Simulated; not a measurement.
# WSe2 (P6_3/mmc): how G0W0 depends on its starting point, part 2 of 2

How much of the starting functional survives in the G0W0 gap of WSe2 (P6_3/mmc)?

G0W0 on several functionals, plane waves, PAW. Known limits of the many-body steps: not at the basis limit; no spin-orbit coupling; coarse k mesh.

So far. Step 3 (G0W0 on PBEsol): Against the run with 6×6×2 mesh, 276 empty bands, screening to 100 eV, PAW set soft_1 files on LDA, the gap moves by +0.016 eV. Step 4 (G0W0 on PBE): Against the run with 6×6×2 mesh, 276 empty bands, screening to 100 eV, PAW set soft_1 files on PBEsol, the gap moves by +0.017 eV, while the start moved by +0.04 eV.

The database entry behind the starting cell differs from later determinations by our own check (a about 0.2 % long), so it need not match the best structure at ambient conditions.

In doubt: masses and optical values from hybrid runs of this build are listed as unsure (steps 5, 6, 7), which bears on the screening that GW takes from such a start.

**5. G0W0 on HSE06**

This step: G0W0 on HSE06, plane waves, PAW; PAW set soft_1.

input.yaml

```yaml
crystal:
  lattice:
    - [3.29, 0.0, 0.0]
    - [-1.645, 2.8492235785, 0.0]
    - [0.0, 0.0, 12.97]
  atoms:
    - { symbol: W, position: [0.3333333333, 0.6666666667, 0.25] }
    - { symbol: W, position: [0.6666666667, 0.3333333333, 0.75] }
    - { symbol: Se, position: [0.3333333333, 0.6666666667, 0.621] }
    - { symbol: Se, position: [0.6666666667, 0.3333333333, 0.121] }
    - { symbol: Se, position: [0.3333333333, 0.6666666667, 0.879] }
    - { symbol: Se, position: [0.6666666667, 0.3333333333, 0.379] }
kpoints:
  mp_grid: { grid: [6, 6, 2] }
hamiltonian:
  xc: hse06
  pseudopotentials: { kind: paw, paw: { folder: soft_1 } }
scf:
  occupations: { method: fixed }
gw:
  n_empty_bands: 276
  ecut_chi: 100
  qp_bands: [v2, c2]
  qp_kpoints: band_edges
  screening: { model: contour_deformation }
```

Launch:

```console
dft run input.yaml --threads 2 --pin off --max-ram 73728MiB --backend cuda --events-out ev --progress --plain --runs-dir out --devices 1 --max-vram 13GiB
```

Numbers of over 12 decimals in the logs are rounded to 6 here.

The program printed:

```text
GPUs: using 1 of 1 available (devices: 1).
[...]
davidson cushion auto → on  (no smearing: the cushion is to keep the highest requested band from converging to the state above it; pin scf.eigensolver.cushion to override)
[...]
GPU FFT provider: cuFFT
GPU libraries: cuBLAS 13.8.2, cuFFT 12.4.0, cuSOLVER 12.3.4
Crystal: 6 atoms, lattice volume = 121.580 Å³
Basis set: ecut = 420 eV, 2419 PW (Γ)
[...]
1    47     15.5302   -13.6512    -3.9147   -17.7103  0.7796    15.6749    15.6746  root
     1    48     15.5302   -13.6512    -3.9147   -17.7103  0.7796    15.6749    15.6746  root
[...]
13    45     11.8988   -18.2431     0.4918   -17.8305  0.7787    11.9780    11.9780  root
    13    46     11.8988   -18.2431     0.4918   -17.8305  0.7787    11.9780    11.9780  root
    13    47     14.0323   -15.4014    -3.6763   -19.2798  0.7729    14.2349    14.2344  root
    13    48     14.0323   -15.4014    -3.6763   -19.2798  0.7729    14.2349    14.2344  root
[key lines of the parts left out:]
Free energy (F): -42659.279680 eV
Fermi energy:    12.255731 eV
```

It took 90 s on 1 × NVIDIA H100 80GB HBM3 (shared by 6 runs) with 2 threads of AMD EPYC 7R13 (Zen 3), shared host; peak memory 2.1 GiB; 1.8 min of CPU time.

This step gave:

```
bands summed                                 : 322
RPA ε∞ on this mesh (eigenvalues)            : 5.876, 12.20, 12.20
plane waves in the screening matrix          : 291
G0W0 gap on the mesh                         : 1.427 eV
k of the valence top                         : 0, 0, 0
k of the conduction bottom                   : 0.1667, 0.1667, 0
starting gap on the mesh                     : 1.446 eV
least direct G0W0 gap on the computed points : 2.094 eV
```

Against the run with 6×6×2 mesh, 276 empty bands, screening to 100 eV, PAW set soft_1 files on PBE, the gap moves by +0.18 eV, while the start moved by +0.47 eV.

**6. G0W0 on PBE0**

This step: G0W0 on PBE0, plane waves, PAW; PAW set soft_1.

input.yaml, as its differences from that of step 5:

```diff
@@ -15,3 +15,3 @@
 hamiltonian:
-  xc: hse06
+  xc: pbe0
   pseudopotentials: { kind: paw, paw: { folder: soft_1 } }
```

The program printed:

```text
GPUs: using 1 of 1 available (devices: 1).
[...]
GPU FFT provider: cuFFT
GPU libraries: cuBLAS 13.8.2, cuFFT 12.4.0, cuSOLVER 12.3.4
Crystal: 6 atoms, lattice volume = 121.580 Å³
Basis set: ecut = 420 eV, 2419 PW (Γ)
Bands: 56, of which v1, the nominal top of the filled ones, is band 46 counted from 1 (45 counted from 0)
Symmetry: 24 space group operations
[...]
k-points: 14 of 72
[...]
1    47     15.8890   -13.6389    -3.8250   -17.3406  0.7959    15.7658    15.7656  root
     1    48     15.8890   -13.6389    -3.8250   -17.3406  0.7959    15.7658    15.7656  root
[...]
13    45     11.5693   -18.2375     0.4607   -18.1260  0.7957    11.9177    11.9185  root
    13    46     11.5693   -18.2375     0.4607   -18.1260  0.7957    11.9177    11.9185  root
    13    47     14.3595   -15.3672    -3.5991   -18.9030  0.7900    14.2962    14.2961  root
    13    48     14.3595   -15.3672    -3.5991   -18.9030  0.7900    14.2962    14.2961  root
[key lines of the parts left out:]
Free energy (F): -42654.070582 eV
Fermi energy:    11.933851 eV
```

Wall time 85 s (1 × NVIDIA H100 80GB HBM3 (shared by 6 runs) with 2 threads); peak memory 2.1 GiB; 1.7 min of CPU time.

Numbers from this step:

| Item | Value |
| --- | --- |
| bands summed | 322 |
| RPA ε∞ on this mesh (eigenvalues) | 5.380, 10.47, 10.47 |
| plane waves in the screening matrix | 291 |
| G0W0 gap on the mesh | 1.548 eV |
| k of the valence top | 0, 0, 0 |
| k of the conduction bottom | 0.1667, 0.1667, 0 |
| starting gap on the mesh | 2.095 eV |
| least direct G0W0 gap on the computed points | 2.214 eV |

Against the run with 6×6×2 mesh, 276 empty bands, screening to 100 eV, PAW set soft_1 files on HSE06, the gap moves by +0.12 eV, while the start moved by +0.65 eV.

**7. G0W0 on Hartree-Fock**

This step: G0W0 on Hartree-Fock, plane waves, PAW; PAW set soft_1.

input.yaml, as its differences from that of step 6:

```diff
@@ -15,3 +15,3 @@
 hamiltonian:
-  xc: pbe0
+  xc: hf
   pseudopotentials: { kind: paw, paw: { folder: soft_1 } }
```

The program printed:

```text
GPUs: using 1 of 1 available (devices: 1).
[...]
GPU FFT provider: cuFFT
GPU libraries: cuBLAS 13.8.2, cuFFT 12.4.0, cuSOLVER 12.3.4
Crystal: 6 atoms, lattice volume = 121.580 Å³
Basis set: ecut = 420 eV, 2419 PW (Γ)
Bands: 56, of which v1, the nominal top of the filled ones, is band 46 counted from 1 (45 counted from 0)
Symmetry: 24 space group operations
[...]
k-points: 14 of 72
[...]
1    47     19.6131   -13.1981    -3.1956   -13.2233  0.8613    16.4788    16.4427  root
     1    48     19.6131   -13.1981    -3.1956   -13.2233  0.8613    16.4788    16.4427  root
[...]
13    45     11.1009   -17.8515     0.5129   -17.7882  0.8655    11.5500    11.5506  root
    13    46     11.1009   -17.8515     0.5129   -17.7882  0.8655    11.5500    11.5506  root
    13    47     17.2412   -15.0435    -2.8614   -15.1077  0.8595    14.4660    14.4440  root
    13    48     17.2412   -15.0435    -2.8614   -15.1077  0.8595    14.4660    14.4440  root
[key lines of the parts left out:]
Free energy (F): -42235.637161 eV
Fermi energy:    11.280904 eV
```

Run time: 83 s. Hardware: 1 × NVIDIA H100 80GB HBM3 (shared by 6 runs) with 2 threads; peak memory 2.1 GiB; 1.7 min of CPU time.

This step gave:

- bands summed: 322
- RPA ε∞ on this mesh (eigenvalues): 3.413, 5.473, 5.473
- plane waves in the screening matrix: 291
- G0W0 gap on the mesh: 2.352 eV
- k of the valence top: 0, 0, 0
- k of the conduction bottom: 0.1667, 0.1667, 0
- starting gap on the mesh: 5.959 eV
- least direct G0W0 gap on the computed points: 2.740 eV

Against the run with 6×6×2 mesh, 276 empty bands, screening to 100 eV, PAW set soft_1 files on PBE0, the gap moves by +0.80 eV, while the start moved by +3.86 eV.

**8. Side by side**

All on the 6×6×2 mesh with 276 empty bands and screening to 100 eV. Times are wall times on 1 × NVIDIA H100 80GB HBM3 (shared by 6 runs) with 2 threads of AMD EPYC 7R13 (Zen 3), shared host, good to a factor of about two.

```csv
start,starting gap (eV),shift (eV),G0W0 gap (eV),RPA ε∞ (harmonic mean),"Z (valence, conduction)",time
LDA,0.92,+0.29,1.21,11.52,"0.75, 0.77",29 s
PBEsol,0.94,+0.29,1.23,11.38,"0.75, 0.77",39 s
PBE,0.98,+0.27,1.24,11.11,"0.75, 0.77",39 s
HSE06,1.45,−0.02,1.43,8.98,"0.78, 0.79",90 s
PBE0,2.09,−0.55,1.55,7.96,"0.80, 0.80",85 s
Hartree-Fock,5.96,−3.61,2.35,4.56,"0.86, 0.87",83 s
```

How the two edges are built up, in eV (the quasiparticle level is the starting level plus Σx plus Σc less Vxc):

```
   run               edge  start      Σx     Σc     Vxc     Z     QP
   LDA        valence top  12.24  -19.39   0.47  -19.13  0.75  12.45
   LDA  conduction bottom  13.16  -13.05  -3.60  -17.14  0.77  13.66
PBEsol        valence top  12.43  -19.36   0.52  -18.88  0.75  12.47
PBEsol  conduction bottom  13.37  -13.01  -3.55  -16.89  0.77  13.70
   PBE        valence top  12.58  -19.39   0.56  -18.76  0.75  12.51
   PBE  conduction bottom  13.55  -13.07  -3.52  -16.79  0.77  13.75
 HSE06        valence top  12.26  -19.35   0.58  -18.90  0.78  12.38
 HSE06  conduction bottom  13.70  -12.83  -3.48  -16.42  0.79  13.81
```

For a hybrid start, Vxc holds its share of exact exchange.

**9. Results**

| Quantity | Value |
| --- | --- |
| G0W0@LDA | 1.21 eV (start 0.92 eV) |
| G0W0@PBEsol | 1.23 eV (start 0.94 eV) |
| G0W0@PBE | 1.24 eV (start 0.98 eV) |
| G0W0@HSE06 | 1.43 eV (start 1.45 eV) |
| G0W0@PBE0 | 1.55 eV (start 2.09 eV) |
| G0W0@Hartree-Fock | 2.35 eV (start 5.96 eV) |
| known limits | not at the basis limit; no spin-orbit coupling; coarse k mesh |

What this shows: The starting gaps span 5.04 eV and the G0W0 gaps 1.14 eV. Between LDA and Hartree-Fock, 1.14 eV of the 5.04 eV survives, 23 %. Hartree-Fock screens less than LDA (ε∞ 4.56 against 11.52). Of the 1.14 eV by which its G0W0 gap is higher, the correlation part gives +0.36 eV, and exchange with the one-particle terms, which follow the orbitals, +0.78 eV. On PBE0 and Hartree-Fock the correction is negative: that start lies above its own G0W0 value. The smallest correction, −0.02 eV, is on HSE06, the start nearest to reproducing itself. Bands and cutoff are finite, so the gap is not at the basis limit. The miss can reach some tenths of an eV and take either sign; the mesh is an error of its own. The 6×6×2 mesh is coarse for this cell (its supercell is 20 Å along the shortest edge). The RPA ε∞ on it, from the LDA start, is 7.49 and 15.75; such meshes misread the long-range screening, most where the gap is narrow. The program warns that the mesh is coarse for exact exchange, which bears on the hybrid start's gap. The many-body steps are scalar-relativistic: spin-orbit coupling is not in them.

[Paths, hosts, dates, memory and timing lines, banners, echoed tables and standing remarks are left out of the program output.]

[Logs are printed without paths, hosts, clocks, repeated set-up lines and the standing remarks that a program may print on its own settings, such as how far it seeks lower states.]

[Runs of the session that timed out or met a known fault of the program may be left out.]

[Cells called generated may have been cut or substituted from an entry of the Crystallography Open Database or the Materials Project.]

[Hosts, paths, dates, database ids (printed as entryN), source tags and the programs' standing remarks are cut or masked in the printed files.]
